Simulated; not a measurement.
## Cost against accuracy in the optics of H2CClF

Settings are changed, step by step, from a base run on H2CClF.

Main program and level: unnamed code; DFT, PBEsol, plane-wave PAW, default files, scalar-relativistic, independent-particle optical response without local fields.

This is a report of a sequence of runs, with most program output left out.

**1. The structure**

It takes space group P2_1 (No. 4, monoclinic). The conventional cell has a = 5.021 Å, b = 4.148 Å, c = 6.768 Å, α = 90.00°, β = 108.21°, γ = 90.00°. Cl has 1 C at 1.79 Å nearest. Nearest to F lie 1 C at 1.37 Å. Nearest to C lie 2 H at 1.08 to 1.10 Å and 1 F at 1.37 Å and 1 Cl at 1.79 Å. Nearest to H lie 1 C at 1.08 Å. Nearest to H lie 1 C at 1.10 Å. Farther neighbours and most contacts between anions are not listed.

**2. Spectrum**

With the density converged, the vertical transitions are summed over the zone.

input.yaml reads:

```yaml
crystal:
  lattice:
    - [5.0206, 0.0, 0.0]
    - [0.0, 4.1477, 0.0]
    - [-2.1143188253, 0.0, 6.4288463713]
  atoms:
    - { symbol: Cl, position: [0.8301, 0.5061, 0.6339] }
    - { symbol: Cl, position: [0.1699, 0.0061, 0.3661] }
    - { symbol: F, position: [0.7372, 0.4575, 0.986] }
    - { symbol: F, position: [0.2628, 0.9575, 0.014] }
    - { symbol: C, position: [0.6494, 0.6398, 0.8084] }
    - { symbol: C, position: [0.3506, 0.1398, 0.1916] }
    - { symbol: H, position: [0.428, 0.606, 0.735] }
    - { symbol: H, position: [0.572, 0.106, 0.265] }
    - { symbol: H, position: [0.708, 0.8911, 0.85] }
    - { symbol: H, position: [0.292, 0.3911, 0.15] }
kpoints:
  mp_grid: { grid: [5, 6, 4] }
scf:
  occupations: { method: fixed }
hamiltonian:
  xc: pbesol
  pseudopotentials: { kind: paw }
output:
  optics:
    e_range: [0, 14]
    de: 0.05
    sigma: 0.1
    nscf_kmesh: { grid: [6, 6, 4] }
    bands: { spectra_wanted_up_to: 14 }
```

Started as:

```console
> dft run input.yaml --threads 4 --pin off --max-ram 8192MiB --backend cpu --events-out ev --progress --plain --runs-dir out
```

Wall time 81 s (4 threads of Intel Xeon at 2.50GHz (Skylake/Cascade Lake), shared host); peak memory 1.5 GiB.

Read-outs, printed or worked out from the files:

| Item | Value |
| --- | --- |
| electronic dielectric constant ε∞, mean over x, y and z (by symmetry where fewer were run) | 2.568 |
| absorption onset, first axis (α over 10⁴ cm⁻¹, or the direct gap if that lies higher) | 6.010 eV |
| main peak of Im epsilon, first axis | 8.197 eV |
| least direct gap on the mesh | 5.957 eV |
| bands summed | 54 |
| spectra valid up to | 21.47 eV |
| program's estimate of the k-sum error in Im epsilon | 0.09 % |
| electrons in the f-sum | 22.57 |

The Im ε has structure finer than the step of the table below, so its rows give means over 0.5 eV, whole bins alone (the curve runs from 0 to 14 eV). Peaks (eV: height): E ∥ x 6.75: 2.30, 7.30: 1.58, 8.20: 5.68, 9.50: 3.21, 11.55: 5.50; E ∥ y 8.35: 1.96, 10.20: 2.44, 11.40: 5.39, 13.65: 3.42; E ∥ z 7.25: 2.28, 8.25: 7.02, 11.45: 3.48, 13.30: 3.83.

Table of Im ε by photon energy; means over each step:

```tsv
photon energy (eV)	E ∥ x	E ∥ y	E ∥ z
5.5	0	0	0
6.0	0.288	0.113	0.0226
6.5	1.15	0.775	0.465
7.0	1.30	0.706	1.59
7.5	1.04	0.888	1.10
8.0	3.65	1.15	4.25
8.5	4.41	1.61	5.57
9.0	2.05	1.14	2.11
9.5	2.84	1.64	1.87
10.0	2.00	2.26	1.85
10.5	1.57	1.76	1.41
11.0	3.91	2.40	2.74
11.5	4.79	3.85	3.23
12.0	1.80	2.43	1.99
12.5	1.96	2.05	2.19
13.0	1.78	2.16	2.72
13.5	1.82	3.04	3.57
```

**3. Scissors of 0.4 eV**

The gap is opened by hand; the transitions move up and the static response falls.

Edit input.yaml of step 2 so:

```diff
@@ -28,2 +28,3 @@
     sigma: 0.1
+    scissors: 0.4
     nscf_kmesh: { grid: [6, 6, 4] }
```

Run time: 82 s. Hardware: 4 threads; peak memory 1.5 GiB.

Numbers from this step:

| Quantity | Value |
| --- | --- |
| electronic dielectric constant ε∞, mean over x, y and z (by symmetry where fewer were run) | 2.513 |
| absorption onset, first axis (α over 10⁴ cm⁻¹, or the direct gap if that lies higher) | 6.408 eV |
| main peak of Im epsilon, first axis | 8.597 eV |
| least direct gap on the mesh | 6.357 eV |
| bands summed | 52 |
| spectra valid up to | 21.24 eV |
| electrons in the f-sum | 22.20 |

The Im ε, E ∥ x has structure finer than the step of the table below, so its rows give means over 0.25 eV, whole bins alone (the curve runs from 0 to 14 eV). Peaks (eV: height): base run 6.750: 2.30, 7.300: 1.58, 8.200: 5.68, 9.500: 3.21, 11.550: 5.50; scissors of 0.4 eV 7.150: 2.30, 7.700: 1.58, 8.600: 5.68, 9.900: 3.21, 11.950: 5.50.

The runs together, line E ∥ x. Table of Im ε, E ∥ x by photon energy; means over each step:

```tsv
photon energy (eV)	base run	scissors of 0.4 eV
5.75	2.5e-4	0
6.00	0.141	0
6.25	0.881	0.00483
6.50	0.906	0.470
6.75	1.96	0.843
7.00	0.948	1.34
7.25	1.39	1.67
7.50	0.831	1.01
7.75	1.50	1.31
8.00	3.54	0.784
8.25	5.40	2.21
8.50	4.71	4.65
8.75	2.62	5.34
9.00	1.82	3.76
9.25	2.43	2.16
9.50	3.07	1.98
9.75	2.41	2.74
10.00	1.95	2.94
10.25	1.71	2.13
10.50	1.33	1.92
10.75	2.72	1.45
11.00	4.05	1.63
11.25	4.35	3.47
11.50	5.20	4.18
11.75	3.22	4.64
12.00	1.60	5.01
12.25	1.93	2.05
12.50	2.00	1.71
12.75	1.72	2.02
13.00	1.75	1.91
13.25	1.94	1.65
13.50	1.86	1.89
13.75	1.58	1.89
```

ε∞ goes from 2.57 to 2.51, the least direct gap goes from 5.96 to 6.36 eV, the onset goes from 6.01 to 6.41 eV and the main peak goes from 8.20 to 8.60 eV, at about the same cost.

**4. Scissors of 0.8 eV**

Edit input.yaml of step 3 so:

```diff
@@ -28,3 +28,3 @@
     sigma: 0.1
-    scissors: 0.4
+    scissors: 0.8
     nscf_kmesh: { grid: [6, 6, 4] }
```

It took 93 s on 4 threads; peak memory 1.5 GiB.

Read-outs, printed or worked out from the files:

| Quantity | Value |
| --- | --- |
| electronic dielectric constant ε∞, mean over x, y and z (by symmetry where fewer were run) | 2.463 |
| absorption onset, first axis (α over 10⁴ cm⁻¹, or the direct gap if that lies higher) | 6.806 eV |
| main peak of Im epsilon, first axis | 8.997 eV |
| least direct gap on the mesh | 6.757 eV |
| bands summed | 51 |
| spectra valid up to | 20.85 eV |
| electrons in the f-sum | 22.00 |

The Im ε, E ∥ x has structure finer than the step of the table below, so its rows give means over 0.25 eV, whole bins alone (the curve runs from 0 to 14 eV). Peaks (eV: height): base run 6.750: 2.30, 7.300: 1.58, 8.200: 5.68, 9.500: 3.21, 11.550: 5.50; scissors of 0.8 eV 7.550: 2.30, 8.100: 1.58, 9.000: 5.68, 10.300: 3.21, 12.350: 5.50.

The runs together, line E ∥ x. Table of Im ε, E ∥ x by photon energy; means over each step:

```tsv
photon energy (eV)	base run	scissors of 0.8 eV
5.75	2.5e-4	0
6.00	0.141	0
6.25	0.881	0
6.50	0.906	4.4e-5
6.75	1.96	0.0562
7.00	0.948	0.804
7.25	1.39	0.816
7.50	0.831	1.85
7.75	1.50	1.11
8.00	3.54	1.30
8.25	5.40	0.982
8.50	4.71	1.18
8.75	2.62	3.02
9.00	1.82	5.31
9.25	2.43	5.04
9.50	3.07	2.92
9.75	2.41	1.86
10.00	1.95	2.28
10.25	1.71	3.01
10.50	1.33	2.59
10.75	2.72	1.99
11.00	4.05	1.82
11.25	4.35	1.30
11.50	5.20	2.31
11.75	3.22	3.93
12.00	1.60	4.26
12.25	1.93	5.05
12.50	2.00	3.94
12.75	1.72	1.62
13.00	1.75	1.87
13.25	1.94	2.03
13.50	1.86	1.78
13.75	1.58	1.70
```

ε∞ goes from 2.57 to 2.46, the least direct gap goes from 5.96 to 6.76 eV, the onset goes from 6.01 to 6.81 eV and the main peak goes from 8.20 to 9.00 eV, at about the same cost.

**5. Scissors of 1.2 eV**

A scissors shift moves all empty bands up rigidly, as a cheap stand-in for the quasiparticle correction.

Edit input.yaml of step 4 so:

```diff
@@ -28,3 +28,3 @@
     sigma: 0.1
-    scissors: 0.8
+    scissors: 1.2
     nscf_kmesh: { grid: [6, 6, 4] }
```

The job ended after 96 s (4 threads; peak memory 1.5 GiB).

This step gave:

- electronic dielectric constant ε∞, mean over x, y and z (by symmetry where fewer were run): 2.417
- absorption onset, first axis (α over 10⁴ cm⁻¹, or the direct gap if that lies higher): 7.204 eV
- main peak of Im epsilon, first axis: 9.397 eV
- least direct gap on the mesh: 7.157 eV
- bands summed: 50
- spectra valid up to: 20.78 eV
- program's estimate of the k-sum error in Im epsilon: 0.1 %
- electrons in the f-sum: 21.79

The Im ε, E ∥ x has structure finer than the step of the table below, so its rows give means over 0.25 eV, whole bins alone (the curve runs from 0 to 14 eV). Peaks (eV: height): base run 6.750: 2.30, 7.300: 1.58, 8.200: 5.68, 9.500: 3.21, 11.550: 5.50; scissors of 1.2 eV 7.950: 2.30, 8.500: 1.58, 9.400: 5.68, 10.700: 3.21, 12.750: 5.50.

The runs together, line E ∥ x. Table of Im ε, E ∥ x by photon energy; means over each step:

```tsv
photon energy (eV)	base run	scissors of 1.2 eV
5.75	2.5e-4	0
6.00	0.141	0
6.25	0.881	0
6.50	0.906	0
6.75	1.96	0
7.00	0.948	0.00116
7.25	1.39	0.285
7.50	0.831	0.885
7.75	1.50	1.09
8.00	3.54	1.89
8.25	5.40	0.924
8.50	4.71	1.40
8.75	2.62	0.755
9.00	1.82	1.85
9.25	2.43	4.10
9.50	3.07	5.40
9.75	2.41	4.27
10.00	1.95	2.38
10.25	1.71	1.87
10.50	1.33	2.58
10.75	2.72	3.05
11.00	4.05	2.25
11.25	4.35	1.94
11.50	5.20	1.58
11.75	3.22	1.43
12.00	1.60	3.12
12.25	1.93	4.13
12.50	2.00	4.47
12.75	1.72	5.21
13.00	1.75	2.56
13.25	1.94	1.64
13.50	1.86	1.99
13.75	1.58	1.96
```

ε∞ goes from 2.57 to 2.42, the least direct gap goes from 5.96 to 7.16 eV, the onset goes from 6.01 to 7.20 eV and the main peak goes from 8.20 to 9.40 eV, at about the same cost.

**6. Scissors of 1.6 eV**

Edit input.yaml of step 5 so:

```diff
@@ -28,3 +28,3 @@
     sigma: 0.1
-    scissors: 1.2
+    scissors: 1.6
     nscf_kmesh: { grid: [6, 6, 4] }
```

The job ended after 90 s (4 threads; peak memory 1.4 GiB; 5.4 min of CPU time).

Read-outs, printed or worked out from the files:

* electronic dielectric constant ε∞, mean over x, y and z (by symmetry where fewer were run): 2.374
* absorption onset, first axis (α over 10⁴ cm⁻¹, or the direct gap if that lies higher): 7.603 eV
* main peak of Im epsilon, first axis: 9.797 eV
* least direct gap on the mesh: 7.557 eV
* bands summed: 49
* spectra valid up to: 21.10 eV
* electrons in the f-sum: 21.58

The Im ε, E ∥ x has structure finer than the step of the table below, so its rows give means over 0.5 eV, whole bins alone (the curve runs from 0 to 14 eV). Peaks (eV: height): base run 6.75: 2.30, 7.30: 1.58, 8.20: 5.68, 9.50: 3.21, 11.55: 5.50; scissors of 1.6 eV 8.35: 2.30, 8.90: 1.58, 9.80: 5.68, 11.10: 3.21, 13.15: 5.50.

The runs together, line E ∥ x. The Im ε, E ∥ x by photon energy; means over each step:

```tsv
photon energy (eV)	base run	scissors of 1.6 eV
5.5	0	0
6.0	0.288	0
6.5	1.15	0
7.0	1.30	0
7.5	1.04	0.0994
8.0	3.65	0.937
8.5	4.41	1.43
9.0	2.05	1.09
9.5	2.84	2.74
10.0	2.00	4.96
10.5	1.57	2.16
11.0	3.91	2.79
11.5	4.79	2.13
12.0	1.80	1.50
12.5	1.96	3.51
13.0	1.78	4.83
13.5	1.82	2.24
```

ε∞ goes from 2.57 to 2.37, the least direct gap goes from 5.96 to 7.56 eV, the onset goes from 6.01 to 7.60 eV and the main peak goes from 8.20 to 9.80 eV, at about the same cost.

**7. Scissors of 2 eV**

Edit input.yaml of step 6 so:

```diff
@@ -28,3 +28,3 @@
     sigma: 0.1
-    scissors: 1.6
+    scissors: 2.0
     nscf_kmesh: { grid: [6, 6, 4] }
```

Elapsed: 83 s, on 4 threads; peak memory 1.4 GiB; 5.1 min of CPU time.

Read-outs, printed or worked out from the files:

```
electronic dielectric constant ε∞, mean over x, y and z (by symmetry where fewer were run) : 2.333
absorption onset, first axis (α over 10⁴ cm⁻¹, or the direct gap if that lies higher)      : 8.002 eV
main peak of Im epsilon, first axis                                                        : 10.20 eV
least direct gap on the mesh                                                               : 7.957 eV
bands summed                                                                               : 48
spectra valid up to                                                                        : 21.01 eV
electrons in the f-sum                                                                     : 21.37
```

The Im ε, E ∥ x has structure finer than the step of the table below, so its rows give means over 0.5 eV, whole bins alone (the curve runs from 0 to 14 eV). Peaks (eV: height): base run 6.75: 2.30, 7.30: 1.58, 8.20: 5.68, 9.50: 3.21, 11.55: 5.50; scissors of 2 eV 8.75: 2.30, 9.30: 1.58, 10.20: 5.68, 11.50: 3.21, 13.55: 5.50.

The runs together, line E ∥ x. Im ε, E ∥ x against photon energy; means over each step:

```tsv
photon energy (eV)	base run	scissors of 2 eV
5.5	0	0
6.0	0.288	0
6.5	1.15	0
7.0	1.30	0
7.5	1.04	0
8.0	3.65	0.288
8.5	4.41	1.15
9.0	2.05	1.30
9.5	2.84	1.04
10.0	2.00	3.64
10.5	1.57	4.41
11.0	3.91	2.05
11.5	4.79	2.84
12.0	1.80	2.00
12.5	1.96	1.57
13.0	1.78	3.91
13.5	1.82	4.79
```

ε∞ goes from 2.57 to 2.33, the least direct gap goes from 5.96 to 7.96 eV, the onset goes from 6.01 to 8.00 eV and the main peak goes from 8.20 to 10.2 eV, at about the same cost.

**8. The ladder**

Times are for 4 threads of Intel Xeon at 2.50GHz (Skylake/Cascade Lake), shared host. The series side by side:

```tsv
no.	run	least direct gap on the mesh (eV)	absorption onset, first axis (α over 10⁴ cm⁻¹, or the direct gap if that lies higher) (eV)	electronic dielectric constant ε∞, mean over x, y and z (by symmetry where fewer were run)	main peak of Im epsilon, first axis (eV)	time	memory (GiB)
1	spectrum	5.957	6.010	2.568	8.197	81 s	1.5
2	scissors of 0.4 eV	6.357	6.408	2.513	8.597	82 s	1.5
3	scissors of 0.8 eV	6.757	6.806	2.463	8.997	93 s	1.5
4	scissors of 1.2 eV	7.157	7.204	2.417	9.397	96 s	1.5
5	scissors of 1.6 eV	7.557	7.603	2.374	9.797	90 s	1.4
6	scissors of 2 eV	7.957	8.002	2.333	10.20	83 s	1.4
```

**9. Results**

```json
{
 "electronic dielectric constant ε∞, mean over x, y and z (by symmetry where fewer were run) (independent particles)": "2.57",
 "absorption onset, first axis (α over 10⁴ cm⁻¹, or the direct gap if that lies higher)": "6.01 eV",
 "main peak of Im epsilon, first axis": "8.20 eV"
}
```

ε∞ moves most in “scissors of 2 eV” (-9 %), “scissors of 1.6 eV” (-8 %) and “scissors of 1.2 eV” (-6 %). The absorption coefficient passes 10⁴ cm⁻¹ at 6.01 eV, in the ultraviolet, so the visible is passed. Across the runs of step 8 the least direct gap on the mesh runs from 5.96 eV (spectrum) to 7.96 eV (scissors of 2 eV). Excitons and phonon-assisted transitions are missing, and so are local fields; PBEsol gaps are as a rule too small, which pulls the onset down and ε∞ up. In the base run ε includes the program's bounded estimate of what the bands above those summed add.

[Logs are printed without paths, hosts, clocks, repeated set-up lines and the standing remarks that a program may print on its own settings, such as how far it seeks lower states.]

[Hosts, paths, dates, database ids (printed as entryN), source tags and the programs' standing remarks are cut or masked in the printed files.]
